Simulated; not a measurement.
# Sc_Sr in SrO (Fm-3m), charge −1, part 2 of 2

One charge state (−1) of a substitutional impurity in SrO (Fm-3m), run in a cell of 54 host atoms with 1 Sr taken out and 1 Sc put in.

Plane-wave PAW DFT, r2SCAN; relaxation and single points of a defect supercell at fixed charge in a uniform background.

So far: Starting point; Relaxing the atoms, r2SCAN.

## 3. Levels and charges at this geometry

Level of this step: plane-wave PAW DFT, r2SCAN; single point of a charged defect supercell on the structure relaxed with r2SCAN; PAW set soft_1.

Defect states can disperse in a cell of this size, so the energy is taken again at a 2×2×2 shifted mesh, on the relaxed structure. This run also reports how far each state near the gap is spread, and the spin density at the nuclei.

The sampling is now a 2×2×2 shifted mesh.

qm1_M2.point/input.yaml reads:

```yaml
crystal:
  checkpoint: "../qm1_M2.relax.run"
  host: checkpoint
total_charge: -1
basis:
  ecutwfc: 500
  xc_grid: 2
hamiltonian:
  xc: r2scan
  pseudopotentials: { kind: paw, paw: { folder: soft_1 } }
kpoints:
  mp_grid: { grid: [2, 2, 2], shift: [0.5, 0.5, 0.5] }
magnetization:
  spin_polarized: true
  initial_magnetization: 2
  spin_locking: { lock_magnetization: hard }
scf:
  occupations: { method: fermi_dirac, width: 0.01 }
  max_iter: 100
output:
  forces: true
  eigenvalues: true
  charged_corrections:
    epsilon: 3.86
    static_epsilon: 21.43
    defect_position: [0.5, 0.5, 0.5]
  eigenstates: { localisation: true }
  populations: true
  efg: {}
  band_densities: [{ bands: [v1, v1] }, { bands: [c1, c1] }]
  write_density: true
  write_potential: true
  volumetric_format: npy
  elf: true
checkpoint:
  read: "../qm1_M2.relax.run"
  write: "../qm1_M2.point.run"
  compress: false
  write_wavefunctions: false
  write_every: 100000
```

The run is started by

```sh
> dft run input.yaml --threads 4 --pin off --max-ram 15073MiB --backend cpu --events-out ev --progress --plain --runs-dir out
```

Numbers of over 12 decimals in the logs are rounded to 6 here.

The program printed:

```text
[...]
crystal.checkpoint: the structure is that of <dir>, a `relax` run, at its step 9: its result, under r2scan at a charge of -1 e; 54 atoms read, 1 with a starting moment; crystal.structure_sha256 for this input is
Sr: output.efg is read without spin–orbit coupling, which moves field gradients at and beside such atoms by some per cent and up to a factor of two; PAW files take it under magnetization.noncollinear and magnetization.spin_orbit
[...]
Crystal: 54 atoms, lattice volume = 927.516 Å³
Basis set: ecut = 500 eV, 23505 PW (Γ), exchange–correlation on 160×160×160 points (8 copies of the dense FFT grid, shifted against one another)
Bands: 272, of which v1, the nominal top of the filled ones, is band 217 counted from 1 (216 counted from 0)
Symmetry: 1 space group operations
[...]
k-points: 4 of 8 (time reversal used)
[...]
Stability of the state it starts from, as read at its close in the collinear treatment: not read, because the mixer in use, unlike msr1, does not test its closes by its own steps (another_mixer); its run was given moments
Starting moments: Σ|m| = 2 μB on 1 of 54 sites; this step starts from the density that it was given
[...]
SCF iter  11: F=-110003.967112 eV  HF=-110003.967112 eV  |F-HF|=1.05e-9  |Δ(HF+E_count)|=   1.63e-8  Δρ=7.09e-7 (↑6.76e-7 ↓7.09e-7)  dr2=8.25e-9  dr2_τ=2.43e-10  dr2_m=1.69e-10  M=2.000 μB ∫|m|=2.228 μB  ethr=1.56e-11  ⟨swp⟩=8.6  Hψ=13167  notcnv=0
SCF 1 converged in 11 iterations: F = -110003.967112 eV  dr2 = 8.25e-9
[...]
this state was not tested for a lower state beside it, because the mixer in use, unlike msr1, does not test its closes by its own steps (another_mixer; see scf.mixing.algorithm and scf.lower_state_search)
SCF converged after 11 iterations
Magnetization: 2.0000 μB (218.0000 up, 216.0000 down)
Absolute magnetization: 2.2175 μB (∫|ρ↑−ρ↓|, with the PAW one-centre terms)
[...]
Per-site moments (μB) at R_I (Å): [(0.012848, 1.062142), (-0.00280411, 1.060841), (0.014167, 1.064259), [... 51 left out ...]
Free energy (F): -110003.967112 eV
[...]
Internal energy: -110003.962323 eV  (E = F + TS)
E sigma→0 (E₀):  -110003.964718 eV
Entropy (-TS):   -0.004789 eV (-0.089 meV/atom)
Fermi energy:    11.669897 (↑ 11.923187, ↓ 9.383677) eV
[...]
--- Forces (eV/Å), atoms counted from 1 ---
  atom   1  Sr    -0.01138489    -0.01210736    -0.01291703
  atom   2  O      0.00049658     0.00041023     0.00057891
  [... 8 atoms left out ...]
  atom  11  Sr     0.00919308    -0.00039713    -0.00948119
  [... 3 atoms left out ...]
  atom  15  Sr     0.00782882    -0.00884199     0.00038832
  [... 11 atoms left out ...]
  atom  27  Sc     0.00008671     0.00206201    -0.00143862
  [... 1 atom left out ...]
  atom  29  Sr    -0.00823780    -0.00704357     0.08575061
  atom  30  O      0.01542999     0.01463668    -0.01457288
  [... 3 atoms left out ...]
  atom  34  O      0.01474795    -0.01739517     0.01502664
  [... 1 atom left out ...]
  atom  36  O      0.01664364    -0.01485974    -0.01524084
  [... 9 atoms left out ...]
  atom  46  O     -0.01604775     0.01492122     0.01459821
  [... 1 atom left out ...]
  atom  48  O     -0.01409255     0.01761200    -0.01536733
  [... 3 atoms left out ...]
  atom  52  O     -0.01471107    -0.01451109     0.01710108
  [... 2 atoms left out ...]
  max |Σ_I F_I| component: 1.14e-2 eV/Å
--- PAW observables at the nuclei: V_zz in 10²¹ V/m², potentials from the cell's mean, atoms counted from 1 ---
  [... 20 lines on atoms farther from the defect left out ...]
  atom  11  Sr V_zz =    +3.698600   η = 0.4448   by run symmetry: allowed
            electrostatic potential = -5511.125198 V   contact ρ = 414135.439657 e/Å³   contact ρ_s (e/Å³): all electrons -0.048154, valence -0.063651
  [... 6 lines on atoms farther from the defect left out ...]
  atom  15  Sr V_zz =    +3.705605   η = 0.4465   by run symmetry: allowed
[...]
atom  27  Sc V_zz =    +0.181337   η = 0.1246   by run symmetry: allowed
[...]
atom  29  Sr V_zz =    +3.616477   η = 0.5726   by run symmetry: allowed
[...]
atom  30  O  V_zz =    +2.587559   η = 0.0067   by run symmetry: allowed
[...]
atom  34  O  V_zz =    +2.569744   η = 0.0069   by run symmetry: allowed
[...]
atom  36  O  V_zz =    +2.581540   η = 0.0068   by run symmetry: allowed
[...]
atom  46  O  V_zz =    +2.578635   η = 0.0068   by run symmetry: allowed
[...]
atom  48  O  V_zz =    +2.578903   η = 0.0070   by run symmetry: allowed
[...]
atom  52  O  V_zz =    +2.572813   η = 0.0067   by run symmetry: allowed
[...]
--- Charged-cell corrections in eV (Makov–Payne, q = -1.000 e, ε = 3.860 of the electrons, 21.430 with the ions) ---
[...]
E_corr1          = +0.552417  (monopole, q²α_M/2εL)
  F Makov-Payne    = n/a  (the rows are of the electrons' constant alone; dft place-levels tells what screens the charge)
[...]
--- Band table (eV; the first three rows and the last of 8) ---
[...]
[... further k-points left out ...]
--- Löwdin populations: 54 sites ---
  site symbol       q [e]    m [muB]
     0     Sr      8.3324     0.0015
     1      O      7.3640    -0.0057
  [... 8 atoms left out ...]
    10     Sr      8.3291     0.0054
  [... 3 atoms left out ...]
    14     Sr      8.3290     0.0054
  [... 11 atoms left out ...]
    26     Sc      9.9700     0.2588
  [... 1 atom left out ...]
    28     Sr      8.3282     0.0048
    29      O      7.2425    -0.0049
  [... 3 atoms left out ...]
    33      O      7.2415    -0.0049
  [... 1 atom left out ...]
    35      O      7.2419    -0.0049
  [... 9 atoms left out ...]
    45      O      7.2419    -0.0049
  [... 1 atom left out ...]
    47      O      7.2419    -0.0049
  [... 3 atoms left out ...]
    51      O      7.2415    -0.0049
  [... 2 atoms left out ...]
  spilling = 0.021063 (of n_electrons = 434.000000)
--- Band densities, each state counted as filled ---
  window                                       electrons  max residual (eV)  cut levels
  bands: [v1, v1]                    1.000000 + 1.000000             3.4e-4           2
  bands: [c1, c1]                    1.000000 + 1.000000             3.3e-4           2
```

Run time: 2.3 min. Hardware: 4 threads of Intel Xeon 6975P-C (Granite Rapids), shared host; peak memory 6.6 GiB; 8.6 min of CPU time.

In the SCF lines HF is the Harris–Foulkes energy and dr2 the Hartree energy of the density residual, in eV; the loop may stop once dr2 is under the threshold and the program's other checks hold. Hψ counts applications of the Hamiltonian.

Under r2SCAN at a 2×2×2 shifted mesh the largest force component on this structure is 0.09 eV/Å.

From eigenstates.tsv, first k-point; energies on the run's zero. The participation number counts the atoms that a state is spread over, of 54; bands count from 0.

```csv
spin,band,energy (eV),occupation,participation,largest share on,share
down,210,7.245,1.00,20.3,O28,0.08
down,211,7.248,1.00,20.9,O22,0.07
down,212,7.259,1.00,16.8,O28,0.12
down,213,7.259,1.00,16.8,O54,0.12
down,214,7.348,1.00,22.7,O28,0.07
down,215,7.348,1.00,22.7,O28,0.07
down,216,11.636,0.00,43.9,Sc27,0.06
down,217,11.636,0.00,43.9,Sc27,0.06
down,218,11.708,0.00,42.0,Sc27,0.07
down,219,12.146,0.00,47.0,Sc27,0.05
down,220,12.161,0.00,52.0,Sr25,0.02
up,213,7.259,1.00,16.8,O54,0.12
up,214,7.349,1.00,22.8,O28,0.07
up,215,7.349,1.00,22.8,O28,0.07
up,216,11.519,1.00,39.7,Sc27,0.08
up,217,11.519,1.00,39.7,Sc27,0.08
up,218,11.613,1.00,37.7,Sc27,0.09
up,219,12.068,0.00,51.6,Sc27,0.03
up,220,12.074,0.00,42.5,Sc27,0.07
up,221,12.074,0.00,42.5,Sc27,0.07
up,222,12.083,0.00,49.4,Sc27,0.03
up,223,12.453,0.00,21.1,Sc27,0.18
```

Valence electrons by atom (Löwdin), nearest atoms first, with the excess over far atoms of the same element, which can also hold differences between inequivalent host sites (the log counts sites from 0):

```csv
atom,distance from the centre (Å),electrons,excess
Sc27,0.01,9.970,-
O36,2.29,7.242,-0.130
O48,2.29,7.242,-0.130
O52,2.29,7.241,-0.131
O34,2.29,7.241,-0.131
O30,2.29,7.243,-0.130
O46,2.30,7.242,-0.130
Sr11,3.61,8.329,-0.003
```

The largest moments in the atoms' spheres: Sc27 0.14, Sr49 0.02, Sr13 0.02, Sr37 0.02, Sr5 0.02, Sr17 0.02 μB.

Isotropic hyperfine couplings from the contact spin densities (Fermi contact term with core polarisation, no dipolar part), the largest:

```csv
atom,isotope,distance from the centre (Å),contact spin density (e/Å³),A (MHz)
Sc27,45Sc,0.01,-0.232,-18.7
Sr49,87Sr,5.17,-0.165,2.4
Sr13,87Sr,5.17,-0.165,2.4
Sr37,87Sr,5.17,-0.165,2.4
Sr5,87Sr,5.17,-0.165,2.4
Sr17,87Sr,5.16,-0.165,2.4
Sr41,87Sr,5.17,-0.165,2.4
Sr3,87Sr,6.31,-0.103,1.5
Sr7,87Sr,6.31,-0.103,1.5
Sr19,87Sr,6.31,-0.103,1.5
```

Spin density in the ac plane at fractional y = 0.500, through the centre, with atoms of Sr and Sc within 0.45 Å of it.

Ten even steps from '_' (-0.07 × 1e-2 e/Å³) to '@' (9.85 × 1e-2 e/Å³), each cell a mean:
```
______________________________________________________________
______________________________________________________________
______________________________________________________________
______________________________________________________________
______________________________________________________________
______________________________________________________________
______________________________________________________________
______________________________________________________________
______________________________________________________________
________________________....::..______________________________
________________________..--++++::..__________________________
________________________..--##@@##--..________________________
__________________________..--##%%**::..______________________
____________________________..::==--::..______________________
________________________________......________________________
______________________________________________________________
______________________________________________________________
______________________________________________________________
______________________________________________________________
______________________________________________________________
______________________________________________________________
______________________________________________________________
______________________________________________________________
______________________________________________________________
```
Columns run along a (10.9 Å), rows up along c (10.9 Å). Atoms in or near the plane, at fractional coordinates: Sr at (0.17, 0.17), Sr at (0.17, 0.50), Sr at (0.17, 0.83), Sr at (0.50, 0.17), Sc at (0.50, 0.50), Sr at (0.50, 0.83), Sr at (0.83, 0.17), Sr at (0.83, 0.50), Sr at (0.83, 0.83).

ELF in the ac plane at fractional y = 0.500, through the centre, with atoms of Sr and Sc within 0.45 Å of it. It is the smooth field of the valence electrons, not physical close to the nuclei.

Ten even steps from '0' (0.03) to '9' (0.85), each cell a mean:
```
0001100010000110001100011100010
0158852011004886300100378751011
0289998400017999961000599898200
0179526950005962596000398238820
0028845981001795499300059747960
0002799982000169999400004899961
0110035640012102565100110145520
0000000000012200000000000000000
0011100011100000011100011000010
0168862012200232002210378741011
0289889501101777620100599897200
0179516940000662471000398239820
0028855981000265474000059648950
0001799982012015774012104899960
0110025540013200010002210146520
0000000000000100011000100000000
0011100010000110012200011000010
0268862011015887401210389851011
0389888400017988961000599798200
0179427940004971497100398238820
0038846981001696589400059748950
0002799982000058999400003899950
0110035540011002454100110135420
0000000000000000000000000000000
```
Columns run along a (10.9 Å), rows up along c (10.9 Å). Atoms in or near the plane, at fractional coordinates: Sr at (0.17, 0.17), Sr at (0.17, 0.50), Sr at (0.17, 0.83), Sr at (0.50, 0.17), Sc at (0.50, 0.50), Sr at (0.50, 0.83), Sr at (0.83, 0.17), Sr at (0.83, 0.50), Sr at (0.83, 0.83).

Valence density in the ac plane at fractional y = 0.500, through the centre, with atoms of Sr and Sc within 0.45 Å of it. It is the smooth field of the valence electrons, not physical close to the nuclei.

Ten steps, logarithmic in the rise over the least value, from '_' (0.1 e/Å³) to '@' (7.8 e/Å³), each cell a mean:
```
____......______________......______________........__________
__..--==++==::________..--==++==::..________::==++++--..______
__::++**####++--..____..==**####**==..______--**####**++::____
__..==**######**--____..--**######**==..____::++########++::__
____::++########++::____..==########++::______--**######**==..
______::++**##**++::______::==******++--..____..--++******==..
________..--====--..____..__..::--==--::__________..------::..
______________....______....______....________________________
____..::..________..____......______..______........__________
__..--++++==::..__......::--==--::......__..::==++==--..______
__::++**####**==..__....--**%%%%**--....__..--**####**++::____
__..==**######**--..____::**@@@@@@##--..____::++########++::__
____::++########++::____..--##@@@@%%++..____..==**######**--__
______::==******==::........--++##**==::....__..--++****++--..
__________::----::..____........::::::........____..------::__
__________________________________......________________..____
____......______________..::....____....____..::::..__________
__::==++++==::________..--++++++--..______..--==++++--..______
__::++######**--..____..==**####**==::____..--**####**++::____
__..==########**--______--**########==..____::++########++::__
____::++########==..____..==**######++--____..--**######**--__
______::==******==::______..--++****++--..____..--++****++--..
________..::----::..__________::------..__________..------::__
______________..______________________________________________
```
Columns run along a (10.9 Å), rows up along c (10.9 Å). Atoms in or near the plane, at fractional coordinates: Sr at (0.17, 0.17), Sr at (0.17, 0.50), Sr at (0.17, 0.83), Sr at (0.50, 0.17), Sc at (0.50, 0.50), Sr at (0.50, 0.83), Sr at (0.83, 0.17), Sr at (0.83, 0.50), Sr at (0.83, 0.83).

From the caveats of place-levels on the r2SCAN run of this state at a 2×2×2 shifted mesh, each cut to its opening words:

- charge −1 (2 μB): it parts from the run at its places by a charge that spreads by about 3.5 Å along one vector (1.5 Å or more is wide), by its potential at epsilon 3.86, taken [...]
- charge −1 (2 μB): its alignment with the host at atomic sites is doubtful: the cell is too small to show whether the defect's potential has decayed: take a larger one
- charge −1 (2 μB): its moments are held at its close (magnetization.spin_locking), by a field of 0.250 eV a Bohr magneton, and its energy and levels are of the state that this [...]
- charge −1 (2 μB): flagged: stability check not made

## 4. Results

| Property | Result |
| --- | --- |
| charge | −1 |
| total moment | 2.00 μB, locked in the input |
| energy over the lowest state of this charge, uncorrected | 0.30 eV |
| energy gained in the first finished relaxation of this state as set up | 0.94 eV, from the randomly displaced start |
| largest displacement from the ideal sites | 0.29 Å |
| neighbours of Sc27 | O 2.29, O 2.29, O 2.29, O 2.29, O 2.29, O 2.30 Å |
| move of Sc27 off its site | 0.00 Å |
| states at the filling edge | filled in part |

In words: At charge −1 the cell relaxes by 0.94 eV from its start (a figure that depends in part on that start) in its first finished relaxation; after the last one (r2SCAN) atoms stand up to 0.29 Å from the ideal sites. place-levels (r2SCAN) holds charge −1 at 0 μB (lowest) and 2 μB (0.30 eV over the lowest), and puts (0/−1) at 3.85 eV (with band filling) above the valence top, with a gap of 3.80 eV. Another run of this charge, with another spin or start, lies 0.30 eV lower under r2SCAN at a 2×2×2 shifted mesh, so this is not the ground state. The energy fell by 0.937 eV from the randomly displaced start; against the sites as typed, O34 ends farthest off, by 0.29 Å, once the mean shift is taken out. Under r2SCAN at a 2×2×2 shifted mesh, some levels at the filling edge are filled in part, under a smearing of 0.01 eV. Under r2SCAN the spin or a carrier reads as spread out; as far as it is, those hyperfine couplings shrink as the cell grows and aren't those of a centre alone. Keep in mind: r2SCAN makes the gap too small and tends to spread out bound carriers.

[Logs are printed without paths, hosts, clocks, repeated set-up lines and the standing remarks that a program may print on its own settings, such as how far it seeks lower states.]

[Hosts, paths, dates, database ids (printed as entryN), source tags and the programs' standing remarks are cut or masked in the printed files.]

[A defect's name tells the site on which it was built; relaxed atoms can leave that site.]

[For some hosts the program warned that the k-mesh of the response run may be too coarse for force constants and the static dielectric constant; such warnings are not shown here.]
